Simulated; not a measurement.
System: GaSe (layers cut from the bulk crystal).

The cell holds 4 atoms: 2 Se and 2 Ga. Cell: a = 3.773 Å, b = 3.773 Å, c = 32.800 Å, α = 90.0°, β = 90.0°, γ = 120.0°. It derives from GaSe. Vacuum lies along c.

```xyz
4
Lattice="3.7727 0.0000 0.0000 -1.8864 3.2673 0.0000 0.0000 0.0000 32.8000" Properties=species:S:1:pos:R:3
Se    0.0000    0.0000   13.9972
Ga    0.0000    2.1782   15.1772
Ga    0.0000    2.1782   17.6228
Se    0.0000    0.0000   18.8028
```

The structure was relaxed with PBE-D3(BJ). The runs that relaxed it are not among those shown. PAW set soft_2, made with PBE.

Gaps computed with an electronic-structure code without a self-energy: PBE 2.04 eV, PBE+SOC 2.01 eV, r2SCAN 2.54 eV and HSE06 2.95 eV.

Estimate the G0W0@PBE gap with 6×6×1 mesh, 656 empty bands, screening to 80 eV, default PAW files.

About 3.48 eV: on its mesh the run moves the gap from 2.05 eV by +1.44 eV, and the mesh misses the edges by 0.01 eV. Among the scalar-relativistic levels given, HSE06 is nearest (−0.53 eV). Bands and cutoff are finite, so the gap is not at the basis limit. The miss can reach some tenths of an eV and take either sign; the mesh is an error of its own. The mesh in the plane is coarse for a sheet; gap and any exciton binding can still move on denser ones. The many-body steps are scalar-relativistic: spin-orbit coupling is not in them.

Measured cost of this study's runs, whether or not they are used above (GaSe, 4 atoms), all on 1 × NVIDIA H100 80GB HBM3 (shared by up to 6 runs) with 3 threads of AMD EPYC 7R13 (Zen 3), shared host:

| run | level | k-mesh | cutoff | empty bands | screening cutoff | frequencies | runs | wall time |
| --- | --- | --- | --- | --- | --- | --- | --- | --- |
| SCF and bands | PBE | 6×6×1 | 420 eV | – | – | – | 1 | 7.7 s |
| G0W0 | PBE | 3×3×1 to 9×9×1 | 420 eV | 107 to 1206 | 24 eV to 120 eV | contour deformation; plasmon pole | 8 | 7.8 s to 1.9 min each |
| SCF and bands | HSE06 | 6×6×1 | 420 eV | – | – | – | 1 | 29 s |
| SCF and bands | PBE, spin-orbit | 9×9×1 | 420 eV | – | – | – | 1 | 12 s |
| SCF and bands | r2SCAN | 9×9×1 | 500 eV | – | – | – | 1 | 7 s |
| G0W0 | HSE06 | 6×6×1 | 420 eV | 305 | 48 eV | contour deformation | 1 | 76 s |
| G0W0 (altered settings) | PBE | 6×6×1 | 420 eV | 268 | 48 eV | contour deformation | 1 | 33 s |
| SCF and optical response | PBE | 18×18×1 | 420 eV | – | – | – | 1 | 63 s |
| SCF and bands | PBE0 | 6×6×1 | 420 eV | – | – | – | 1 | 29 s |

[Paths, hosts, dates, memory and timing lines, banners, echoed tables and standing remarks are left out of the program output.]

[Logs are printed without paths, hosts, clocks, repeated set-up lines and the standing remarks that a program may print on its own settings, such as how far it seeks lower states.]

[Runs of the session that timed out or met a known fault of the program may be left out.]

[Cells called generated may have been cut or substituted from an entry of the Crystallography Open Database or the Materials Project.]

[Hosts, paths, dates, database ids (printed as entryN), source tags and the programs' standing remarks are cut or masked in the printed files.]
